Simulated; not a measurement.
# Zn (P6_3/mmc, 2 atoms in the cell): from the cell to its phonons

Task: relax Zn (P6_3/mmc, 2 atoms in the cell), then find its harmonic phonons.

Method: DFT PBEsol, scalar-relativistic, plane waves, PAW; PAW set soft_1.

This is a report of a sequence of runs, with most program output left out.

The database entry behind the starting cell differs from later determinations by our own check (about 0.3 % long), so it need not match the best structure at ambient conditions.

### 1. Starting point

The structure is hexagonal, space group P6_3/mmc (No. 194). The conventional cell has a = 2.670 Å, b = 2.670 Å, c = 4.966 Å, α = 90.00°, β = 90.00°, γ = 120.00°. Nearest to Zn lie 12 Zn at 2.67 to 2.92 Å.

### 2. Relaxation

Harmonic phonons are second derivatives at a point where the forces vanish, and they are wanted at zero stress, so atoms and cell are relaxed first.

input.yaml

```yaml
crystal:
  lattice:
    - [2.67, 0.0, 0.0]
    - [-1.335, 2.3122878281, 0.0]
    - [0.0, 0.0, 4.966]
  atoms:
    - { symbol: Zn, position: [0.3333333333, 0.6666666667, 0.25] }
    - { symbol: Zn, position: [0.6666666667, 0.3333333333, 0.75] }
kpoints:
  mp_grid: { grid: [21, 21, 10] }
hamiltonian:
  xc: pbesol
  pseudopotentials: { kind: paw, paw: { folder: soft_1 }, xc_functional: pbe }
scf:
  occupations: { method: gaussian, width: 0.1 }
output:
  forces: true
  stress: true
  eigenvalues: true
  write_density: true
  write_potential: true
  elf: true
  volumetric_format: npy
relax:
  adjacent_minimum: "off"
  f_tol: 0.005
  max_steps: 80
  cell: { stress_tol: 0.05 }
```

Started as:

```console
dft run input.yaml --threads 8 --pin off --max-ram 15360MiB --backend cpu --events-out ev --progress --plain --runs-dir out
```

The job ended after 10 s (8 threads of Intel Xeon at 2.70GHz, shared host; peak memory 0.52 GiB; 65 s of CPU time).

Step by step:

```csv
step,energy less that of the first step (eV),largest force component (eV/Å),pressure (GPa),volume (Å³)
1,0.0000,0.0000,-5.85,30.66
2,-0.0438,0.0000,-1.56,28.89
3,-0.0485,0.0000,0.36,28.38
4,-0.0486,0.0000,0.00,28.60
5,-0.0488,0.0000,-0.03,28.56
6*,-0.0473,0.0000,-0.04,28.56
```

Relaxation steps marked * repeat the geometry before them on a plane-wave basis chosen anew for their cell, so energy and pressure can jump there.

The run keeps the 24 symmetry operations that it works with, so distortions that break them were not tested.

```csv
"conventional cell, symmetrised",before,after,change
a (Å),2.670,2.591,-3.0 %
b (Å),2.670,2.591,-3.0 %
c (Å),4.966,4.912,-1.1 %
volume (Å³/atom),15.33,14.28,-6.9 %
```

The relaxed structure:

```
Zn
1.0
     2.59101    0.00000    0.00000
    -1.29551    2.24388    0.00000
     0.00000    0.00000    4.91168
Zn
2
Direct
  0.33333 0.66667 0.25000
  0.66667 0.33333 0.75000
```

Numbers from this step:

| Property | Result |
| --- | --- |
| pressure | -0.03509 GPa |
| volume per atom | 14.28 Å³ |
| gap on the k-mesh | 0 eV |

ELF in the ac plane at fractional y = 0.333, with atoms of Zn within 0.2 Å of it. It is the smooth field of the valence electrons, not physical close to the nuclei.

Values, 24 rows by 13 columns, each cell a mean:
```
0.23 0.25 0.25 0.25 0.24 0.21 0.19 0.18 0.17 0.17 0.17 0.18 0.20
0.22 0.27 0.30 0.28 0.23 0.19 0.18 0.17 0.16 0.16 0.17 0.18 0.18
0.20 0.27 0.33 0.29 0.22 0.19 0.16 0.11 0.08 0.08 0.10 0.14 0.18
0.19 0.25 0.33 0.29 0.21 0.17 0.10 0.04 0.01 0.01 0.02 0.08 0.15
0.19 0.25 0.32 0.28 0.20 0.14 0.05 0.01 0.00 0.00 0.00 0.03 0.11
0.18 0.24 0.32 0.27 0.20 0.13 0.04 0.00 0.00 0.00 0.00 0.02 0.10
0.19 0.25 0.32 0.28 0.20 0.14 0.05 0.01 0.00 0.00 0.00 0.03 0.11
0.19 0.25 0.33 0.28 0.21 0.17 0.10 0.04 0.02 0.01 0.03 0.07 0.15
0.20 0.26 0.33 0.29 0.22 0.18 0.15 0.11 0.08 0.07 0.10 0.14 0.18
0.22 0.27 0.30 0.28 0.23 0.19 0.18 0.17 0.15 0.15 0.16 0.17 0.19
0.23 0.25 0.26 0.26 0.24 0.21 0.19 0.18 0.18 0.18 0.18 0.19 0.20
0.24 0.23 0.23 0.23 0.24 0.24 0.23 0.22 0.21 0.21 0.21 0.22 0.23
0.23 0.21 0.21 0.21 0.23 0.25 0.27 0.27 0.28 0.28 0.28 0.27 0.26
0.22 0.20 0.19 0.20 0.21 0.24 0.28 0.32 0.34 0.34 0.33 0.30 0.26
0.20 0.19 0.18 0.19 0.20 0.23 0.28 0.35 0.39 0.40 0.37 0.31 0.24
0.19 0.18 0.17 0.17 0.19 0.21 0.27 0.35 0.42 0.44 0.39 0.29 0.22
0.19 0.16 0.15 0.15 0.17 0.20 0.26 0.35 0.43 0.45 0.39 0.28 0.22
0.18 0.15 0.14 0.14 0.17 0.20 0.26 0.34 0.43 0.46 0.38 0.27 0.21
0.19 0.16 0.15 0.15 0.17 0.20 0.26 0.35 0.43 0.45 0.39 0.28 0.22
0.19 0.18 0.17 0.17 0.19 0.21 0.27 0.35 0.42 0.44 0.39 0.29 0.22
0.20 0.19 0.18 0.19 0.20 0.23 0.28 0.35 0.40 0.41 0.38 0.31 0.24
0.22 0.20 0.19 0.19 0.21 0.24 0.29 0.33 0.34 0.35 0.34 0.31 0.26
0.23 0.21 0.21 0.21 0.23 0.25 0.27 0.28 0.28 0.28 0.28 0.28 0.26
0.24 0.23 0.23 0.23 0.24 0.24 0.23 0.22 0.21 0.21 0.21 0.23 0.24
```
Columns run along a (2.6 Å), rows up along c (4.9 Å). Atoms in or near the plane, at fractional coordinates: Zn at (0.67, 0.75).

Electrostatic potential energy in the ac plane at fractional y = 0.333, with atoms of Zn within 0.2 Å of it. With pseudopotentials it is smooth inside the atoms' cores, unlike the true potential.

Values in eV, 24 rows by 13 columns, each cell a mean:
```
 12  13  13  13  12  11  10   9   7   7   8  10  11
 11  12  13  12  11   9   4  -3  -9  -9  -6   2   8
  8  11  12  11  10   2 -10 -22 -29 -30 -25 -15  -1
  3  10  11  11   6  -8 -25 -39 -47 -48 -43 -30 -13
 -3   9  10  10   2 -16 -35 -51 -55 -55 -55 -41 -22
 -5   8  10  10   0 -19 -38 -55 -55 -55 -55 -45 -25
 -3   9  10  10   2 -16 -35 -52 -55 -55 -53 -41 -22
  2  10  11  11   6  -8 -25 -39 -49 -50 -43 -30 -14
  8  11  12  11  10   2 -11 -22 -29 -30 -25 -15  -2
 11  12  13  12  11   9   3  -5 -10 -10  -6   0   7
 12  13  13  13  12  11  10   8   6   5   7   9  11
 12  13  13  13  12  12  12  11  11  11  11  12  12
 12  12  12  12  12  12  12  12  12  12  12  12  12
 11  10   9   9  10  11  12  13  13  13  13  12  12
  8   5   3   4   6   9  11  12  13  13  12  12  11
  3  -3  -6  -5   0   6  10  11  12  12  12  11   8
 -3 -10 -14 -12  -6   2   8  11  12  12  11  10   6
 -5 -13 -17 -15  -9   0   7  11  12  12  11  10   4
 -3 -11 -14 -12  -6   2   8  11  12  12  11  10   6
  2  -4  -7  -5  -1   5  10  11  12  12  12  11   8
  8   5   3   3   6   9  11  12  13  13  12  12  10
 11  10   9   9  10  11  12  13  13  13  13  12  12
 12  12  12  12  12  12  12  13  13  13  13  13  12
 13  13  13  13  13  12  12  11  11  11  11  12  12
```
Columns run along a (2.6 Å; values clipped at the 3rd and 97th percentile), rows up along c (4.9 Å). Atoms in or near the plane, at fractional coordinates: Zn at (0.67, 0.75).

Valence density in the ac plane at fractional y = 0.333, with atoms of Zn within 0.2 Å of it. It is the smooth field of the valence electrons, not physical close to the nuclei.

Values in e/Å³, 24 rows by 13 columns, each cell a mean:
```
 0  0  0  0  0  0  0  0  0  0  0  0  0
 0  0  0  0  0  0  0  0  1  1  1  0  0
 0  0  0  0  0  0  1  1  2  2  1  1  0
 0  0  0  0  0  1  1  4  7  8  5  2  1
 1  0  0  0  0  1  2  9 22 25 13  4  1
 1  0  0  0  0  1  3 13 33 37 19  5  1
 1  0  0  0  0  1  3 10 23 26 13  4  1
 0  0  0  0  0  1  1  4  8  9  5  2  1
 0  0  0  0  0  0  1  1  2  2  1  1  0
 0  0  0  0  0  0  0  1  1  1  1  0  0
 0  0  0  0  0  0  0  0  0  0  0  0  0
 0  0  0  0  0  0  0  0  0  0  0  0  0
 0  0  0  0  0  0  0  0  0  0  0  0  0
 0  0  0  0  0  0  0  0  0  0  0  0  0
 0  0  0  0  0  0  0  0  0  0  0  0  0
 0  1  1  1  0  0  0  0  0  0  0  0  0
 1  1  1  1  1  0  0  0  0  0  0  0  0
 1  1  1  1  1  0  0  0  0  0  0  0  0
 1  1  1  1  1  0  0  0  0  0  0  0  0
 0  1  1  1  0  0  0  0  0  0  0  0  0
 0  0  0  0  0  0  0  0  0  0  0  0  0
 0  0  0  0  0  0  0  0  0  0  0  0  0
 0  0  0  0  0  0  0  0  0  0  0  0  0
 0  0  0  0  0  0  0  0  0  0  0  0  0
```
Columns run along a (2.6 Å), rows up along c (4.9 Å). Atoms in or near the plane, at fractional coordinates: Zn at (0.67, 0.75).

In this step the volume went from 15.33 to 14.28 Å³/atom.

### 3. Relaxing to small forces for the phonons

Phonons need a cell at rest on their own settings, so the relaxation is repeated with tight tolerances on forces and stress on the k mesh and occupations of the first response run.

input.yaml

```yaml
crystal:
  lattice:
    - [2.5910112996, 0.0, 0.0]
    - [-1.2955056498, 2.2438816069, 0.0]
    - [0.0, 0.0, 4.9116844426]
  atoms:
    - { symbol: Zn, position: [0.3333333333, 0.6666666667, 0.25] }
    - { symbol: Zn, position: [0.6666666667, 0.3333333333, 0.75] }
kpoints:
  mp_grid: { grid: [24, 24, 10] }
hamiltonian:
  xc: pbesol
  pseudopotentials: { kind: paw, paw: { folder: soft_1 }, xc_functional: pbe }
scf:
  occupations: { method: methfessel_paxton, width: 0.2 }
output:
  forces: true
  stress: true
  eigenvalues: true
relax:
  adjacent_minimum: "off"
  f_tol: 0.001
  max_steps: 60
  cell: { stress_tol: 0.01 }
```

The job ended after 11 s (8 threads; peak memory 0.54 GiB).

Step by step:

```csv
step,energy less that of the first step (eV),largest force component (eV/Å),pressure (GPa),volume (Å³)
1,0.0000,0.0000,-0.01,28.56
2,-0.0002,0.0000,0.04,28.51
3,-0.0003,0.0000,-0.18,28.52
4,-0.0004,0.0000,0.09,28.44
5,-0.0004,0.0000,0.00,28.48
6*,-0.0003,0.0000,0.00,28.48
```

Relaxation steps marked * repeat the geometry before them on a plane-wave basis chosen anew for their cell, so energy and pressure can jump there.

Forces are held to the 24 operations that the run works with; a distortion that breaks them can't arise in this run.

```csv
"conventional cell, symmetrised",before,after,change
a (Å),2.591,2.596,+0.2 %
b (Å),2.591,2.596,+0.2 %
c (Å),4.912,4.880,-0.7 %
volume (Å³/atom),14.28,14.24,-0.3 %
```

The relaxed structure:

```xyz
2
Lattice="2.5959 0.0000 0.0000 -1.2979 2.2481 0.0000 0.0000 0.0000 4.8796" Properties=species:S:1:pos:R:3 pbc="T T T"
Zn    0.0000    1.4987    1.2199
Zn    1.2979    0.7494    3.6597
```

Numbers from this step:

```
pressure        : -3.18e-4 GPa
volume per atom : 14.24 Å³
```

The forces vanish by symmetry and the pressure is 0.000 GPa, within the tolerances set. The cell now holds 14.24 Å³/atom.

### 4. Modes at Γ

The zone centre comes first: it holds the modes that light can see, as far as symmetry allows. No field response is asked, since the mesh shows no gap.

input.yaml, the sections that differ from step 3:

```yaml
crystal:
  lattice:
    - [2.5958668056, 0.0, 0.0]
    - [-1.2979334028, 2.2480865985, 0.0]
    - [0.0, 0.0, 4.8795811176]
  atoms:
    - { symbol: Zn, position: [0.3333333333, 0.6666666667, 0.25] }
    - { symbol: Zn, position: [0.6666666667, 0.3333333333, 0.75] }
output:
  eigenvalues: true
phonons:
  method: dfpt
# kpoints, hamiltonian, scf: as in step 3
# relax: removed
```

Wall time 31 s (8 threads); peak memory 1.8 GiB; 2.6 min of CPU time.

Numbers from this step:

```yaml
sum_rule_residual_before_enforcement: 1.62e-5 eV/Å²
point_group: 6/mmm
highest_optical_mode_at_the_zone_centre_no_lo_to_term: 147.4 cm⁻¹
lowest_optical_zone_centre_mode: 74.03 cm⁻¹
```

Patterns of degenerate modes are one choice out of their space. Modes at Γ:

```csv
mode,frequency (cm⁻¹),symmetry
1,0.0,acoustic
2,0.0,acoustic
3,0.0,acoustic
4,74.0,E2g
5,74.0,E2g
6,147.4,B1g
```

Displacements in mode 5 (74.0 cm⁻¹), the largest set to 1:
```
Zn1  1.00  0.00  0.00
Zn2 -1.00  0.00  0.00
```

Displacements in mode 6 (147.4 cm⁻¹), the largest set to 1:
```
Zn1  0.00  0.00 -1.00
Zn2  0.00  0.00  1.00
```

Before it was imposed, the acoustic sum rule was missed by 1.6e-5 eV/Å². Small misses are needed for a sound result but don't prove that mesh and cutoff are converged. The lowest optical mode is real, 74.0 cm⁻¹.

### 5. The dispersion

Stability and thermal properties need the whole zone. Linear response on a 6×6×2 q mesh gives force constants as far as a supercell of that size would.

Changes to input.yaml since step 4:

```diff
@@ -19 +19,9 @@
   method: dfpt
+  qmesh: [6, 6, 2]
+  temperatures: { t_max: 1000, t_step: 50 }
+  qpath:
+    path:
+      - [[0.0, 0.0, 0.0], [0.5, 0.0, 0.0], [0.33333333, 0.33333333, 0.0], [0.0, 0.0, 0.0], [0.0, 0.0, 0.5], [0.5, 0.0, 0.5], [0.33333333, 0.33333333, 0.5], [0.0, 0.0, 0.5]]
+      - [[0.5, 0.0, 0.5], [0.5, 0.0, 0.0]]
+      - [[0.33333333, 0.33333333, 0.5], [0.33333333, 0.33333333, 0.0]]
+    npoints: 10
```

Run time: 9.7 min. Hardware: 8 threads; peak memory 4.9 GiB; 62 min of CPU time.

Numbers from this step:

| Item | Value |
| --- | --- |
| sum-rule residual before enforcement | 2.25e-5 eV/Å² |
| lowest frequency on the path | 0 cm⁻¹ |
| highest frequency on the path or at a solved wavevector | 228.4 cm⁻¹ |
| mean frequency | 125.8 cm⁻¹ |
| Debye temperature (second moment) | 255 K |
| logarithmic mean frequency | 113 cm⁻¹ |
| lowest mode on the q mesh (acoustic modes at Γ apart) | 37.4 cm⁻¹ |
| zero-point energy per atom | 23.4 meV |
| heat capacity at 300 K | 24.07 J/(mol atoms K) |
| vibrational entropy at 300 K | 40.66 J/(mol atoms K) |

Frequencies (cm⁻¹) solved at each irreducible wavevector; negative means imaginary. Frequencies by wavevector, by row:

```csv
q in reciprocal lattice units,star,mode 1,mode 2,mode 3,mode 4,mode 5,mode 6
0 0 0,1,0,0,0,74,74,147.4
0 0 -0.5,1,58.8,58.8,58.8,58.8,98.1,98.1
0 0.1667 0,6,37.4,67.9,88.7,114.2,125.7,133.3
0 0.1667 -0.5,6,74.9,74.9,75.1,75.1,133.7,133.7
0 0.3333 0,6,50.2,99.6,110.7,117.2,191.9,200.1
0 0.3333 -0.5,6,74.3,74.3,111.1,111.1,199.1,199.1
0 -0.5 0,3,64.5,77.7,126.4,130.3,219.2,228.3
0 -0.5 -0.5,3,67.2,67.2,126.2,126.2,225.9,225.9
0.1667 0.1667 0,6,43.6,96.5,107.7,115,176.9,179.7
0.1667 0.1667 -0.5,6,81.2,81.2,109.2,109.2,181.9,181.9
0.1667 0.3333 0,12,51.4,74.9,134.8,148.7,205.8,214.6
0.1667 0.3333 -0.5,12,72,72,143.2,143.2,211.9,211.9
0.3333 0.3333 0,2,50.4,50.4,175.7,184.7,184.7,195.2
0.3333 0.3333 -0.5,2,68.8,68.8,186.8,186.8,188.1,188.1
```

Interpolated from a 6×6×2 q mesh. Phonon branches along the path, in cm⁻¹:

```csv
point,branch 1,branch 2,branch 3,branch 4,branch 5,branch 6
Γ,0,0,0,74,74,147
halfway,44,92,104,117,159,166
M,64,78,126,130,219,228
halfway,57,66,141,155,209,218
K,50,50,176,185,185,195
halfway,44,96,108,115,177,180
Γ,0,0,0,74,74,147
halfway,34,34,51,71,71,134
A,59,59,59,59,98,98
halfway,78,78,94,94,169,169
L,67,67,126,126,226,226
halfway,69,69,149,149,215,215
H,69,69,187,187,188,188
halfway,81,81,109,109,182,182
A,59,59,59,59,98,98
jump to L,67,67,126,126,226,226
halfway,64,74,126,129,222,228
M,64,78,126,130,219,228
jump to H,69,69,187,187,188,188
halfway,60,60,179,186,186,193
K,50,50,176,185,185,195
```

The phonon density of states has structure finer than the step of the table below, so its rows give means over 10 cm⁻¹, whole bins alone (the curve runs from 1 to 229 cm⁻¹). Peaks (cm⁻¹: height): 69.0: 0.0692, 107.0: 0.0352, 127.0: 0.0501, 207.0: 0.0561.

Tetrahedra on a 30×30×14 mesh, mean over bins of 2 cm-1. Interpolated from a 6×6×2 q mesh. Phonon density of states against wavenumber; means over each step:

```csv
wavenumber (cm⁻¹),phonon density of states (1/cm⁻¹/cell)
10,2.1e-4
20,0.00101
30,0.00278
40,0.00860
50,0.0286
60,0.0453
70,0.0597
80,0.0441
90,0.0333
100,0.0287
110,0.0305
120,0.0366
130,0.0421
140,0.0319
150,0.0224
160,0.0190
170,0.0166
180,0.0143
190,0.0173
200,0.0379
210,0.0474
220,0.0278
```

Second derivatives of the energy by pair, one row for each kind of neighbour of each atom listed. Each entry sums the pair over the periodic images of the supercell that the q mesh stands for, and in a polar crystal it holds the long-range dipole part too. Force constants by pair, by row:

```csv
atom,neighbour,distance (Å),third of the trace (eV/Å²),along the pair's line (eV/Å²)
Zn1,itself,0,4.54,–
Zn1,Zn,2.596,-0.5274,-1.94
Zn1,Zn,2.863,-0.13,-0.6184
Zn1,Zn,3.865,-0.051,-0.1944
Zn1,Zn,4.496,-0.0321,-0.1012
Zn1,Zn,4.656,-0.0114,-0.0231
Zn1,Zn,4.88,-0.0405,-0.1327
Zn1,Zn,5.192,0.0134,0.0623
Zn1,Zn,5.527,0.0163,0.0347
Zn2,itself,0,4.54,–
Zn2,Zn,2.596,-0.5274,-1.94
Zn2,Zn,2.863,-0.13,-0.6184
Zn2,Zn,3.865,-0.051,-0.1944
Zn2,Zn,4.496,-0.0321,-0.1012
Zn2,Zn,4.656,-0.0114,-0.0231
Zn2,Zn,4.88,-0.0405,-0.1327
Zn2,Zn,5.192,0.0134,0.0623
Zn2,Zn,5.527,0.0163,0.0347
```

Harmonic thermodynamic functions per atom, from the density of states. Interpolated from a 6×6×2 q mesh. Thermodynamic functions, by row:

```csv
T (K),F_vib (meV/atom),S (J/mol-atom/K),C_V (J/mol-atom/K)
0,23.4,0,0
50,22.43,5.969,10.74
100,16.58,16.34,18.79
200,-8.62,31.08,23.06
300,-46.1,40.66,24.07
400,-92.02,47.64,24.45
500,-144.3,53.12,24.62
600,-201.8,57.62,24.72
700,-263.5,61.43,24.78
800,-329,64.75,24.82
900,-397.6,67.67,24.84
1000,-469.1,70.29,24.86
```

Harmonic mean-square displacement, third of the trace. Interpolated from a 6×6×2 q mesh. Mean square displacements, by row:

```csv
T (K),Zn1 U_eq (Å²),Zn2 U_eq (Å²)
0,0.00257,0.00257
100,0.00519,0.00519
300,0.01403,0.01403
600,0.02775,0.02775
```

Symmetry leaves 14 wavevectors to solve. The lowest mode among them, the acoustic zeros apart, lies at q = (0, 0.167, 0) and is real, 37.4 cm⁻¹.

### 6. Summary of results

| Quantity | Value |
| --- | --- |
| space group after relaxation (within 0.01 Å) | P6_3/mmc |
| volume per atom | 14.2 Å³ |
| electronic character | no gap on this mesh |
| highest optical mode at the zone centre (no LO-TO term) | 147 cm⁻¹ |
| lowest optical zone-centre mode | 74.0 cm⁻¹ |
| lowest mode on the q mesh (acoustic modes at Γ apart) | 37.4 cm⁻¹ |
| highest frequency on the path or at a solved wavevector | 228 cm⁻¹ |
| zero-point energy per atom | 23.4 meV |
| heat capacity at 300 K | 24.1 J/(mol atoms K) |
| vibrational entropy at 300 K | 40.7 J/(mol atoms K) |
| Debye temperature (second moment) | 255 K |
| imaginary modes on the 6×6×2 q mesh | none |

The structure is a minimum as far as tested: no mode is imaginary at the 14 irreducible wavevectors of the 6×6×2 mesh, and the softest away from the acoustic zeros lies at 37 cm⁻¹. The optical modes at Γ span 74 to 147 cm⁻¹. With no gap, or one that is small against the smearing, the frequencies hang on the k mesh and the smearing, most of all near Kohn anomalies. The PAW files were made for PBE and serve the other functionals too. These are harmonic frequencies at zero temperature: anharmonic shifts, linewidths and thermal expansion are left out.

[Logs are printed without paths, hosts, clocks, repeated set-up lines and the standing remarks that a program may print on its own settings, such as how far it seeks lower states.]

[Hosts, paths, dates, database ids (printed as entryN), source tags and the programs' standing remarks are cut or masked in the printed files.]
